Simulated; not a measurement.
In doubt: masses and optical values from hybrid runs of this build are listed as unsure (in some of the runs), which bears on the screening that GW takes from such a start.

The crystal is Si2N2O (Sinoite).

```xyz
10
Lattice="4.4345 -2.7465 0.0000 4.4345 2.7465 0.0000 0.0000 0.0000 4.8490" Properties=species:S:1:pos:R:3 pbc="T T T"
Si    1.5709    0.8254    1.3364
Si    7.2981   -0.8254    3.7609
Si    7.2981    0.8254    1.3364
Si    1.5709   -0.8254    3.7609
N     1.9466    0.6785    3.0053
N     6.9224   -0.6785    0.5808
N     6.9224    0.6785    3.0053
N     1.9466   -0.6785    0.5808
O     4.4345   -1.6051    1.0922
O     4.4345    1.6051    3.5167
```

Geometry: measured cell, ions relaxed with LDA. The runs that relaxed it are not among those shown.

Gaps computed with an electronic-structure code without a self-energy: HSE06 6.62 eV and PBE0 7.38 eV.

**Question.** What gap should G0W0 on HSE06 give (4×4×4 mesh, 301 empty bands, screening to 108 eV, PAW set soft_1 files)?

About 7.60 eV: on its mesh the run moves the gap from 6.62 eV by +0.98 eV. Among the scalar-relativistic levels given, PBE0 is nearest (−0.22 eV). Bands and cutoff are finite, so the gap is not at the basis limit. The miss can reach some tenths of an eV and take either sign; the mesh is an error of its own.

Run times and hardware (Si2N2O, 10 atoms, k-mesh 4×4×4, cutoff 420 eV), all on 1 × NVIDIA H100 80GB HBM3 (shared by up to 6 runs) with 3 threads of AMD EPYC 7R13 (Zen 3), shared host:

| run | level | empty bands | screening cutoff | frequencies | wall time |
| --- | --- | --- | --- | --- | --- |
| SCF and bands | HSE06 | – | – | – | 34 s |
| G0W0 | HSE06 | 301 | 108 eV | contour deformation | 94 s |
| SCF and bands | PBE0 | – | – | – | 48 s |

[Paths, hosts, dates, memory and timing lines, banners, echoed tables and standing remarks are left out of the program output.]

[Logs are printed without paths, hosts, clocks, repeated set-up lines and the standing remarks that a program may print on its own settings, such as how far it seeks lower states.]

[Runs of the session that timed out or met a known fault of the program may be left out.]

[Cells called generated may have been cut or substituted from an entry of the Crystallography Open Database or the Materials Project.]

[Hosts, paths, dates, database ids (printed as entryN), source tags and the programs' standing remarks are cut or masked in the printed files.]
